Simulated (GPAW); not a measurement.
# Monolayer T-SnS2, strain -2 %: surface electronic structure, part 3 of 3

Wanted: the bands by layer, the work function or ionisation potential, and valence spectra of monolayer T-SnS2, strain -2 %. Spin–orbit coupling is left out of the bands unless a step names it.

GPAW 26.7.0; DFT, PBEsol, PAW datasets of GPAW, plane waves, scalar-relativistic.

So far, gap on the k-mesh (eV): step 2 (relaxing the atoms) 1.49.

## (3) Bands by layer (continued)

A(k,E), middle over k along the path and E. Zero: valence-band maximum.

Ten even steps from '_' (0.00 eV⁻¹) to '@' (1.03 eV⁻¹), each cell a mean:
```
@@%%++----**%%##--==**%%@@@@####==::::------==++==::**@@@@@@
____..::--::..::##**++==--==++--..::::::..______..--..______
__________________::--______::----......::::::::::__________
______________________------..______________________________
____________..------..______..--::__________________________
::------====--..____::------::..::==::________________..::::
....________________________________::==::________::--::....
________________________________________::========::________
____________________________________________________________
____________________________________________________________
________________....::::----....____________________________
--::::......::::::..::==--====--....::::::::::::::::::::::--
............::::::==++::::::====++--..________________......
________....____----__________::..::----::......____________
______::..__..==--______________::____::--++******==::______
__..::..::==++::__________________::..____________::--::..__
++======----..______________________::::____________..--==++
--------::____________________________..--..________..------
__________________________________________..::::::::..______
____________::======================::______________________
________..==--______________________::==..__________________
____::++==______________________________--==::......________
```
Columns: k along the path (Å⁻¹) from 0 to 2.78; rows upwards: E (eV) from -6.82 to 5.97.

Peaks of A(k,E) at the labelled points: for each region the eleven nearest the zero at most, each over 6 % of that point's highest, and the highest may be left out; weight and spread sum the levels within three half widths or 0.3 eV, so near peaks share levels. Peaks of the spectral function, the first 40 of 57 rows:

| point | weight on | E (eV) | A (1/eV) | weight near the peak | rms spread of levels (eV) |
| --- | --- | --- | --- | --- | --- |
| K | total | -3.92 | 6.554 | 2 | 0 |
| K | total | -3.54 | 3.613 | 1 | 0 |
| K | total | -0.92 | 6.353 | 2 | 0 |
| K | total | 2.58 | 3.18 | 1 | 0 |
| K | total | 5.82 | 6.372 | 2 | 0 |
| K | top | -3.92 | 1.822 | 0.552 | 0 |
| K | top | -3.54 | 1.194 | 0.338 | 0 |
| K | top | -0.92 | 2.212 | 0.697 | 0 |
| K | top | 2.58 | 1.005 | 0.316 | 0 |
| K | top | 5.82 | 1.672 | 0.525 | 0 |
| K | middle | -3.92 | 1.829 | 0.57 | 0 |
| K | middle | -3.54 | 0.44 | 0.1 | 0 |
| K | middle | -0.92 | 0.925 | 0.291 | 0 |
| K | middle | 2.58 | 0.972 | 0.306 | 0 |
| K | middle | 5.82 | 2.324 | 0.73 | 0 |
| Γ | total | -5.3 | 3.182 | 1 | 0 |
| Γ | total | -1.26 | 3.331 | 1 | 0 |
| Γ | total | -0.46 | 6.737 | 2 | 0 |
| Γ | total | -0.06 | 6.738 | 2 | 0 |
| Γ | total | 2.68 | 3.229 | 1 | 0 |
| Γ | total | 3.9 | 3.218 | 1 | 0 |
| Γ | total | 5.54 | 6.484 | 2 | 0 |
| Γ | top | -5.3 | 0.966 | 0.304 | 0 |
| Γ | top | -1.26 | 1.068 | 0.32 | 0 |
| Γ | top | -0.46 | 2.244 | 0.663 | 0 |
| Γ | top | -0.06 | 2.45 | 0.731 | 0 |
| Γ | top | 2.68 | 0.718 | 0.221 | 0 |
| Γ | top | 3.9 | 0.745 | 0.231 | 0 |
| Γ | top | 5.54 | 1.154 | 0.351 | 0 |
| Γ | middle | -5.3 | 1.061 | 0.334 | 0 |
| Γ | middle | -1.26 | 0.543 | 0.164 | 0 |
| Γ | middle | -0.46 | 0.944 | 0.285 | 0 |
| Γ | middle | -0.06 | 0.632 | 0.181 | 0 |
| Γ | middle | 2.68 | 0.951 | 0.296 | 0 |
| Γ | middle | 3.9 | 0.823 | 0.255 | 0 |
| Γ | middle | 5.54 | 2.962 | 0.932 | 0 |
| M | total | -4.78 | 3.176 | 1 | 0 |
| M | total | -2.38 | 5.97 | 2 | 0.025 |
| M | total | -0.76 | 3.369 | 1 | 0 |
| M | total | -0.34 | 3.368 | 1 | 0 |

From the valence-band maximum. Table of planar mean, electrostatic potential by z:

| z (Å) | planar mean, electrostatic potential (eV) |
| --- | --- |
| 0.0 | 6.57 |
| 0.5 | 6.57 |
| 1.0 | 6.57 |
| 1.5 | 6.57 |
| 2.0 | 6.57 |
| 2.5 | 6.57 |
| 3.0 | 6.57 |
| 3.5 | 6.57 |
| 4.0 | 6.57 |
| 4.5 | 6.57 |
| 5.0 | 6.55 |
| 5.5 | 6.49 |
| 6.0 | 6.16 |
| 6.5 | 4.57 |
| 7.0 | -2.32 |
| 7.5 | -13.4 |
| 8.0 | -5.06 |
| 8.5 | -9.00 |
| 9.0 | -16.6 |
| 9.5 | -7.67 |
| 10.0 | -5.81 |
| 10.5 | -13.1 |
| 11.0 | -0.847 |
| 11.5 | 4.94 |
| 12.0 | 6.24 |
| 12.5 | 6.50 |
| 13.0 | 6.56 |
| 13.5 | 6.57 |
| 14.0 | 6.57 |
| 14.5 | 6.57 |
| 15.0 | 6.57 |
| 15.5 | 6.57 |
| 16.0 | 6.57 |
| 16.5 | 6.57 |
| 17.0 | 6.57 |
| 17.5 | 6.57 |

The DOS has structure finer than the step of the table below, so its rows give means over 1 eV, whole bins alone (the curve runs from -22.2 to 6.88 eV). Peaks (eV: height): -20.7: 34.1, -11.2: 4.69, -0.8: 5.07, 6.0: 6.43.

Table of DOS by E, zero at the valence-band maximum; means over each step:

| E (eV) | DOS (states/eV/cell) |
| --- | --- |
| -21 | 9.93 |
| -20 | 0.0651 |
| -19 | 0 |
| -18 | 0 |
| -17 | 0 |
| -16 | 0 |
| -15 | 0 |
| -14 | 0.256 |
| -13 | 0.660 |
| -12 | 1.51 |
| -11 | 1.57 |
| -10 | 0 |
| -9 | 0 |
| -8 | 0 |
| -7 | 0.904 |
| -6 | 0.709 |
| -5 | 0.738 |
| -4 | 1.32 |
| -3 | 1.80 |
| -2 | 1.76 |
| -1 | 3.44 |
| 0 | 1.34 |
| 1 | 0.0341 |
| 2 | 0.818 |
| 3 | 1.15 |
| 4 | 0.105 |
| 5 | 1.59 |
| 6 | 3.84 |

Electrostatic potential energy averaged over the atom's compensation charge by atom:

```
atom  electrostatic potential energy averaged over the atom's compensation charge (eV)
  S1                                                                              -189
 Sn2                                                                              -106
  S3                                                                              -189
```

States with weight above 0.08 nearest the zero at K of the zone, within the window kept, -7.1 to 6.0 eV (levels that the program groups as degenerate share a row):

| E (eV) | weight, total | weight, top | weight, middle |
| --- | --- | --- | --- |
| -3.91 | 2.00 | 0.55 | 0.57 |
| -3.53 | 1.00 | 0.34 | 0.10 |
| -0.92 | 2.00 | 0.70 | 0.29 |
| 2.58 | 1.00 | 0.32 | 0.31 |
| 5.82 | 2.00 | 0.53 | 0.73 |

States with weight above 0.08 nearest the zero at Γ of the zone, within the window kept, -7.1 to 6.0 eV (levels that the program groups as degenerate share a row):

```
E (eV)  weight, total  weight, top  weight, middle
 -5.29           1.00         0.30            0.33
 -1.25           1.00         0.32            0.16
 -0.47           2.00         0.66            0.28
 -0.05           2.00         0.73            0.18
  2.68           1.00         0.22            0.30
  3.89           1.00         0.23            0.26
  5.54           2.00         0.35            0.93
```

States with weight above 0.08 nearest the zero at M of the zone, within the window kept, -7.1 to 6.0 eV (levels that the program groups as degenerate share a row):

```csv
E (eV),"weight, total","weight, top","weight, middle"
-6.99,1.00,0.20,0.40
-4.79,1.00,0.29,0.22
-2.39,1.00,0.32,0.24
-2.34,1.00,0.26,0.26
-0.77,1.00,0.33,0.18
-0.34,1.00,0.40,0.04
1.48,1.00,0.26,0.34
4.61,1.00,0.27,0.21
5.92,1.00,0.30,0.25
```

The largest force component on a free atom is 0.017 eV/Å, so the atoms are at rest for these settings too.

## (4) Summary of results

```
ionisation potential          : 6.57 eV
electron affinity (Kohn–Sham) : 5.09 eV
```

**Reading.** The valence top of monolayer T-SnS2, strain -2 % lies 6.57 eV below the vacuum and the lowest empty level 5.09 eV. The gap on the path is indirect, from a point between Γ and M to M. The strain counts from the parent's lattice, not from this functional's own. Spin–orbit coupling is left out, which matters for the heavy atoms here. The affinity uses the Kohn–Sham gap, which is too small, so the true affinity is lower and the true ionisation potential usually higher.

Run times and hardware (GPAW, PBEsol, SnS2, 3 atoms, cutoff 420 eV), all on 2 MPI ranks of Intel Xeon at 2.80GHz (Skylake/Cascade Lake), shared host:

| run | k-mesh | wall time |
| --- | --- | --- |
| relaxation | 6×6×1 | 62 s |
| SCF and bands | 12×12×1 | 1.8 min |

[Logs are printed without paths, hosts, clocks, repeated set-up lines and the standing remarks that a program may print on its own settings, such as how far it seeks lower states.]

[Hosts, paths, dates, database ids (printed as entryN), source tags and the programs' standing remarks are cut or masked in the printed files.]

[Maps of the electrostatic potential energy from the unnamed code leave out the sawtooth potential of an applied field or a dipole correction, so their vacuum need not be flat; work functions include it.]
